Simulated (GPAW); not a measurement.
# Mn3ZnC: which magnetic order is lowest

Does Mn3ZnC prefer parallel or opposed moments, or none?

Method: PBE; plane waves with GPAW's PAW setups, scalar-relativistic, in GPAW 26.7.0.

This is a report of a sequence of runs, with most program output left out.

## 1. Starting point

It takes space group Pm-3m (No. 221, cubic). The conventional cell has a = 3.876 Å, b = 3.876 Å, c = 3.876 Å, α = 90.00°, β = 90.00°, γ = 90.00°. Nearest to Mn lie 2 C at 1.94 Å and 8 Mn at 2.74 Å and 4 Zn at 2.74 Å. Zn has 12 Mn at 2.74 Å nearest. Nearest to C lie 6 Mn at 1.94 Å. Farther neighbours are not listed.

The cell comes from a database of computed structures and need not be the stable phase.

## 2. Start 1: ferro +++

Parallel moments need no larger cell; this start tests for a ferromagnetic state only.

Input file order1.py:

```python
import json
import numpy as np
from ase import Atoms
from ase.parallel import paropen, parprint
from gpaw import GPAW

atoms = Atoms(['Mn', 'Mn', 'Mn', 'Zn', 'C'],
    cell=[[3.875537, 0.0, 0.0],
         [0.0, 3.875537, 0.0],
         [0.0, 0.0, 3.875537]],
    scaled_positions=[[0.0, 0.5, 0.5],
         [0.5, 0.5, 0.0],
         [0.5, 0.0, 0.5],
         [0.0, 0.0, 0.0],
         [0.5, 0.5, 0.5]],
    pbc=True,
    magmoms=[3.5, 3.5, 3.5, 0.0, 0.0])
atoms.calc = GPAW(mode={'name': 'pw', 'ecut': 700},
    xc='PBE',
    kpts={'size': (8, 8, 8), 'gamma': True},
    occupations={'name': 'fermi-dirac', 'width': 0.05},
    convergence={'density': 1e-05, 'energy': 1e-05},
    maxiter=200,
    symmetry={'tolerance': 1e-4},
    txt='order1.txt')
e = atoms.get_potential_energy(force_consistent=True)
res = {'free_energy': e, 'energy_sigma0': atoms.get_potential_energy(), 'fermi_energy': atoms.calc.get_fermi_level()}
res['moments'] = atoms.get_magnetic_moments().tolist()
res['total'] = atoms.get_magnetic_moment()
parprint('site moments (muB):', np.round(res['moments'], 3))
parprint(f"total moment: {res['total']:.3f} muB")
parprint(f'free energy: {e:.6f} eV')
atoms.calc.write('order1.gpw')
with paropen('results.json', 'w') as f:
    json.dump(res, f)
```

The run is started by

```bash
$ OMP_NUM_THREADS=1 mpirun -n 4 gpaw python order1.py > order1.log
```

It took 54 s on 4 MPI ranks of Arm Neoverse V1, shared host; peak memory 0.95 GiB; 3.6 min of CPU time.

Spin moment in the augmentation sphere by atom:

```csv
atom,spin moment in the augmentation sphere (μB)
Mn1,2.33
Mn2,2.33
Mn3,2.33
Zn4,-0.09
C5,-0.11
```

This step gave:

```yaml
magnetization: 6.908 μB
final_state: ferromagnetic
```

After 13 cycles the largest moment stands at 2.33 μB.

## 3. Run 2 (antiferro q=(0,0,1/2) +-+-+-)

Reversing part of the moments tests the sign of the couplings between them.

This order needs a doubled cell of 10 atoms. Its mesh is chosen so that both cells sample the same points.

Input file order2.py:

```python
import json
import numpy as np
from ase import Atoms
from ase.parallel import paropen, parprint
from gpaw import GPAW

atoms = Atoms(['Mn', 'Mn', 'Mn', 'Mn', 'Mn', 'Mn', 'Zn', 'Zn', 'C', 'C'],
    cell=[[3.875537, 0.0, 0.0],
         [0.0, 3.875537, 0.0],
         [0.0, 0.0, 7.751074]],
    scaled_positions=[[0.0, 0.5, 0.25],
         [0.0, 0.5, 0.75],
         [0.5, 0.5, 0.0],
         [0.5, 0.5, 0.5],
         [0.5, 0.0, 0.25],
         [0.5, 0.0, 0.75],
         [0.0, 0.0, 0.0],
         [0.0, 0.0, 0.5],
         [0.5, 0.5, 0.25],
         [0.5, 0.5, 0.75]],
    pbc=True,
    magmoms=[3.5, -3.5, 3.5, -3.5, 3.5, -3.5, 0.0, 0.0, 0.0, 0.0])
atoms.calc = GPAW(mode={'name': 'pw', 'ecut': 700},
    xc='PBE',
    kpts={'size': (8, 8, 4), 'gamma': True},
    occupations={'name': 'fermi-dirac', 'width': 0.05},
    convergence={'density': 1e-05, 'energy': 1e-05},
    maxiter=200,
    symmetry={'tolerance': 1e-4},
    txt='order2.txt')
e = atoms.get_potential_energy(force_consistent=True)
res = {'free_energy': e, 'energy_sigma0': atoms.get_potential_energy(), 'fermi_energy': atoms.calc.get_fermi_level()}
res['moments'] = atoms.get_magnetic_moments().tolist()
res['total'] = atoms.get_magnetic_moment()
parprint('site moments (muB):', np.round(res['moments'], 3))
parprint(f"total moment: {res['total']:.3f} muB")
parprint(f'free energy: {e:.6f} eV')
atoms.calc.write('order2.gpw')
with paropen('results.json', 'w') as f:
    json.dump(res, f)
```

The run is started by

```bash
$ OMP_NUM_THREADS=1 mpirun -n 4 gpaw python order2.py > order2.log
```

The job ended after 8.4 min (4 MPI ranks; peak memory 1.7 GiB; 34 min of CPU time).

Spin moment in the augmentation sphere by atom:

```
atom  spin moment in the augmentation sphere (μB)
 Mn1                                         2.03
 Mn2                                        -2.03
 Mn3                                         2.08
 Mn4                                        -2.08
 Mn5                                         2.03
 Mn6                                        -2.03
 Zn7                                        -0.02
 Zn8                                         0.02
  C9                                        -0.05
 C10                                         0.05
```

Read from the output:

```yaml
magnetization: 0 μB
final_state: antiferromagnetic
```

It lies 46.4 meV a seeded atom over the first start, and its largest moment is 2.08 μB against 2.33 μB.

## 4. Run 3 (antiferro q=(0,1/2,1/2) +-+-+-)

Another pattern of signs weighs the neighbour shells otherwise.

This order needs a doubled cell of 10 atoms. Its mesh is chosen so that both cells sample the same points.

Input file order3.py:

```python
import json
import numpy as np
from ase import Atoms
from ase.parallel import paropen, parprint
from gpaw import GPAW

atoms = Atoms(['Mn', 'Mn', 'Mn', 'Mn', 'Mn', 'Mn', 'Zn', 'Zn', 'C', 'C'],
    cell=[[3.875537, 0.0, 0.0],
         [0.0, 7.751074, 0.0],
         [0.0, 3.875537, 3.875537]],
    scaled_positions=[[0.0, 0.0, 0.5],
         [0.0, 0.5, 0.5],
         [0.5, 0.25, 0.0],
         [0.5, 0.75, 0.0],
         [0.5, 0.75, 0.5],
         [0.5, 0.25, 0.5],
         [0.0, 0.0, 0.0],
         [0.0, 0.5, 0.0],
         [0.5, 0.0, 0.5],
         [0.5, 0.5, 0.5]],
    pbc=True,
    magmoms=[3.5, -3.5, 3.5, -3.5, 3.5, -3.5, 0.0, 0.0, 0.0, 0.0])
atoms.calc = GPAW(mode={'name': 'pw', 'ecut': 700},
    xc='PBE',
    kpts={'size': (8, 4, 8), 'gamma': True},
    occupations={'name': 'fermi-dirac', 'width': 0.05},
    convergence={'density': 1e-05, 'energy': 1e-05},
    maxiter=200,
    symmetry={'tolerance': 1e-4},
    txt='order3.txt')
e = atoms.get_potential_energy(force_consistent=True)
res = {'free_energy': e, 'energy_sigma0': atoms.get_potential_energy(), 'fermi_energy': atoms.calc.get_fermi_level()}
res['moments'] = atoms.get_magnetic_moments().tolist()
res['total'] = atoms.get_magnetic_moment()
parprint('site moments (muB):', np.round(res['moments'], 3))
parprint(f"total moment: {res['total']:.3f} muB")
parprint(f'free energy: {e:.6f} eV')
atoms.calc.write('order3.gpw')
with paropen('results.json', 'w') as f:
    json.dump(res, f)
```

The run is started by

```bash
$ OMP_NUM_THREADS=1 mpirun -n 4 gpaw python order3.py > order3.log
```

Elapsed: 22 min, on 4 MPI ranks; peak memory 2.5 GiB.

Spin moment in the augmentation sphere by atom:

```csv
atom,spin moment in the augmentation sphere (μB)
Mn1,2.48
Mn2,-2.48
Mn3,1.98
Mn4,-1.98
Mn5,1.98
Mn6,-1.98
Zn7,0.00
Zn8,0.00
C9,-0.02
C10,0.02
```

Read from the output:

```yaml
magnetization: 0 μB
final_state: antiferromagnetic
```

It lies 37.5 meV a seeded atom over the first start, and its largest moment is 2.48 μB against 2.33 μB.

## 5. Run 4 (antiferro q=(0,0,1/2) +-+--+)

This order needs a doubled cell of 10 atoms. Its mesh is chosen so that both cells sample the same points.

Input file order4.py:

```python
import json
import numpy as np
from ase import Atoms
from ase.parallel import paropen, parprint
from gpaw import GPAW

atoms = Atoms(['Mn', 'Mn', 'Mn', 'Mn', 'Mn', 'Mn', 'Zn', 'Zn', 'C', 'C'],
    cell=[[3.875537, 0.0, 0.0],
         [0.0, 3.875537, 0.0],
         [0.0, 0.0, 7.751074]],
    scaled_positions=[[0.0, 0.5, 0.25],
         [0.0, 0.5, 0.75],
         [0.5, 0.5, 0.0],
         [0.5, 0.5, 0.5],
         [0.5, 0.0, 0.25],
         [0.5, 0.0, 0.75],
         [0.0, 0.0, 0.0],
         [0.0, 0.0, 0.5],
         [0.5, 0.5, 0.25],
         [0.5, 0.5, 0.75]],
    pbc=True,
    magmoms=[3.5, -3.5, 3.5, -3.5, -3.5, 3.5, 0.0, 0.0, 0.0, 0.0])
atoms.calc = GPAW(mode={'name': 'pw', 'ecut': 700},
    xc='PBE',
    kpts={'size': (8, 8, 4), 'gamma': True},
    occupations={'name': 'fermi-dirac', 'width': 0.05},
    convergence={'density': 1e-05, 'energy': 1e-05},
    maxiter=200,
    symmetry={'tolerance': 1e-4},
    txt='order4.txt')
e = atoms.get_potential_energy(force_consistent=True)
res = {'free_energy': e, 'energy_sigma0': atoms.get_potential_energy(), 'fermi_energy': atoms.calc.get_fermi_level()}
res['moments'] = atoms.get_magnetic_moments().tolist()
res['total'] = atoms.get_magnetic_moment()
parprint('site moments (muB):', np.round(res['moments'], 3))
parprint(f"total moment: {res['total']:.3f} muB")
parprint(f'free energy: {e:.6f} eV')
atoms.calc.write('order4.gpw')
with paropen('results.json', 'w') as f:
    json.dump(res, f)
```

The run is started by

```bash
$ OMP_NUM_THREADS=1 mpirun -n 4 gpaw python order4.py > order4.log
```

The job ended after 7.6 min (4 MPI ranks; peak memory 1.7 GiB).

Numbers from this step:

```
magnetization  : 0 μB
final state    : antiferromagnetic
largest moment : 2.347 μB
```

It lies 37.8 meV a seeded atom over the first start, and its largest moment is 2.35 μB against 2.33 μB.

## 6. Run 5 (ferri ++-)

Input file order5.py:

```python
import json
import numpy as np
from ase import Atoms
from ase.parallel import paropen, parprint
from gpaw import GPAW

atoms = Atoms(['Mn', 'Mn', 'Mn', 'Zn', 'C'],
    cell=[[3.875537, 0.0, 0.0],
         [0.0, 3.875537, 0.0],
         [0.0, 0.0, 3.875537]],
    scaled_positions=[[0.0, 0.5, 0.5],
         [0.5, 0.5, 0.0],
         [0.5, 0.0, 0.5],
         [0.0, 0.0, 0.0],
         [0.5, 0.5, 0.5]],
    pbc=True,
    magmoms=[3.5, 3.5, -3.5, 0.0, 0.0])
atoms.calc = GPAW(mode={'name': 'pw', 'ecut': 700},
    xc='PBE',
    kpts={'size': (8, 8, 8), 'gamma': True},
    occupations={'name': 'fermi-dirac', 'width': 0.05},
    convergence={'density': 1e-05, 'energy': 1e-05},
    maxiter=200,
    symmetry={'tolerance': 1e-4},
    txt='order5.txt')
e = atoms.get_potential_energy(force_consistent=True)
res = {'free_energy': e, 'energy_sigma0': atoms.get_potential_energy(), 'fermi_energy': atoms.calc.get_fermi_level()}
res['moments'] = atoms.get_magnetic_moments().tolist()
res['total'] = atoms.get_magnetic_moment()
parprint('site moments (muB):', np.round(res['moments'], 3))
parprint(f"total moment: {res['total']:.3f} muB")
parprint(f'free energy: {e:.6f} eV')
atoms.calc.write('order5.gpw')
with paropen('results.json', 'w') as f:
    json.dump(res, f)
```

The run is started by

```bash
$ OMP_NUM_THREADS=1 mpirun -n 4 gpaw python order5.py > order5.log
```

Run time: 2.9 min. Hardware: 4 MPI ranks; peak memory 1.1 GiB.

Numbers from this step:

* magnetization: 0.8469 μB
* final state: ferrimagnetic
* largest moment: 2.477 μB

It lies 62.1 meV a seeded atom over the first start, and its largest moment is 2.48 μB against 2.33 μB.

## 7. Order 6, typed as antiferro q=(1/2,1/2,1/2) +-+-+-

This order needs a doubled cell of 10 atoms. Its mesh is chosen so that both cells sample the same points.

Input file order6.py:

```python
import json
import numpy as np
from ase import Atoms
from ase.parallel import paropen, parprint
from gpaw import GPAW

atoms = Atoms(['Mn', 'Mn', 'Mn', 'Mn', 'Mn', 'Mn', 'Zn', 'Zn', 'C', 'C'],
    cell=[[7.751074, 0.0, 0.0],
         [3.875537, 3.875537, 0.0],
         [3.875537, 0.0, 3.875537]],
    scaled_positions=[[0.5, 0.5, 0.5],
         [0.0, 0.5, 0.5],
         [0.0, 0.5, 0.0],
         [0.5, 0.5, 0.0],
         [0.0, 0.0, 0.5],
         [0.5, 0.0, 0.5],
         [0.0, 0.0, 0.0],
         [0.5, 0.0, 0.0],
         [0.75, 0.5, 0.5],
         [0.25, 0.5, 0.5]],
    pbc=True,
    magmoms=[3.5, -3.5, 3.5, -3.5, 3.5, -3.5, 0.0, 0.0, 0.0, 0.0])
atoms.calc = GPAW(mode={'name': 'pw', 'ecut': 700},
    xc='PBE',
    kpts={'size': (4, 8, 8), 'gamma': True},
    occupations={'name': 'fermi-dirac', 'width': 0.05},
    convergence={'density': 1e-05, 'energy': 1e-05},
    maxiter=200,
    symmetry={'tolerance': 1e-4},
    txt='order6.txt')
e = atoms.get_potential_energy(force_consistent=True)
res = {'free_energy': e, 'energy_sigma0': atoms.get_potential_energy(), 'fermi_energy': atoms.calc.get_fermi_level()}
res['moments'] = atoms.get_magnetic_moments().tolist()
res['total'] = atoms.get_magnetic_moment()
parprint('site moments (muB):', np.round(res['moments'], 3))
parprint(f"total moment: {res['total']:.3f} muB")
parprint(f'free energy: {e:.6f} eV')
atoms.calc.write('order6.gpw')
with paropen('results.json', 'w') as f:
    json.dump(res, f)
```

The run is started by

```bash
$ OMP_NUM_THREADS=1 mpirun -n 4 gpaw python order6.py > order6.log
```

Run time: 17 min. Hardware: 4 MPI ranks; peak memory 2.6 GiB; 68 min of CPU time.

Numbers from this step:

```
magnetization  : 0 μB
final state    : antiferromagnetic
largest moment : 1.886 μB
```

It lies 46.1 meV a seeded atom over the first start, and its largest moment is 1.89 μB against 2.33 μB.

## 8. Order 7, typed as no spin polarisation

This run holds no moments, which gives a state to set the others against.

Input file nospin.py:

```python
import json
import numpy as np
from ase import Atoms
from ase.parallel import paropen, parprint
from gpaw import GPAW

atoms = Atoms(['Mn', 'Mn', 'Mn', 'Zn', 'C'],
    cell=[[3.875537, 0.0, 0.0],
         [0.0, 3.875537, 0.0],
         [0.0, 0.0, 3.875537]],
    scaled_positions=[[0.0, 0.5, 0.5],
         [0.5, 0.5, 0.0],
         [0.5, 0.0, 0.5],
         [0.0, 0.0, 0.0],
         [0.5, 0.5, 0.5]],
    pbc=True)
atoms.calc = GPAW(mode={'name': 'pw', 'ecut': 700},
    xc='PBE',
    kpts={'size': (8, 8, 8), 'gamma': True},
    occupations={'name': 'fermi-dirac', 'width': 0.05},
    convergence={'density': 1e-05, 'energy': 1e-05},
    maxiter=200,
    symmetry={'tolerance': 1e-4},
    txt='nospin.txt')
e = atoms.get_potential_energy(force_consistent=True)
res = {'free_energy': e, 'energy_sigma0': atoms.get_potential_energy(), 'fermi_energy': atoms.calc.get_fermi_level()}
parprint(f'free energy: {e:.6f} eV')
atoms.calc.write('nospin.gpw')
with paropen('results.json', 'w') as f:
    json.dump(res, f)
```

The run is started by

```bash
$ OMP_NUM_THREADS=1 mpirun -n 4 gpaw python nospin.py > nospin.log
```

Run time: 25 s. Hardware: 4 MPI ranks; peak memory 0.85 GiB; 99 s of CPU time.

This step gave:

* final state: non-magnetic (no spin polarisation)

It lies 277 meV a seeded atom over the first start.

## 9. Energies of the orders

These are free energies at a smearing of 0.05 eV, so its entropy term is in the differences. They are divided by the number of seeded atoms, so that cells of unlike size compare. Wavevectors q in the names are fractions of the reciprocal vectors of the first run's cell.

Orders:

| start | final state | typed order kept | energy over the lowest (meV a seeded atom) | largest site moment (μB) | net moment (μB a primitive cell) | mesh matched | CPU time (s) |
| --- | --- | --- | --- | --- | --- | --- | --- |
| ferro +++ | ferromagnetic | yes | 0 | 2.328 | 6.908 | yes | 214.2 |
| antiferro q=(0,0,1/2) +-+-+- | antiferromagnetic | yes | 46.41 | 2.081 | 2.16e-4 | yes | 2021 |
| antiferro q=(0,1/2,1/2) +-+-+- | antiferromagnetic | yes | 37.49 | 2.483 | 0 | yes | 5167 |
| antiferro q=(0,0,1/2) +-+--+ | antiferromagnetic | yes | 37.85 | 2.347 | 0 | yes | 1824 |
| ferri ++- | ferrimagnetic | yes | 62.12 | 2.477 | 0.8469 | yes | 694.2 |
| antiferro q=(1/2,1/2,1/2) +-+-+- | antiferromagnetic | yes | 46.13 | 1.886 | 0 | yes | 4077 |
| no spin polarisation | non-magnetic | - | 277 | 0 | 0 | yes | 98.75 |

## 10. Summary of results

```json
{
  "lowest state found": "ferromagnetic (typed ferro +++)",
  "largest site moment": "2.33 μB",
  "next state": "antiferromagnetic, 37.5 meV a seeded atom higher",
  "energy gained by spin polarisation": "277 meV a seeded atom"
}
```

**Reading.** The lowest state found is ferromagnetic, reached from the start ferro +++, with moments up to 2.33 μB. The next state costs 37 meV a seeded atom. This is the lowest of 7 finished starts, no proof of the ground state.

[Logs and program files are shortened in this print: banners, set-up blocks, solver, clock and traceback lines can be left out without a mark of their own.]

[Logs are printed without paths, hosts, clocks, repeated set-up lines and the standing remarks that a program may print on its own settings, such as how far it seeks lower states.]

[Hosts, paths, dates, database ids (printed as entryN), source tags and the programs' standing remarks are cut or masked in the printed files.]

[Where a cell is said to come from a database of computed structures, the database is the Materials Project.]
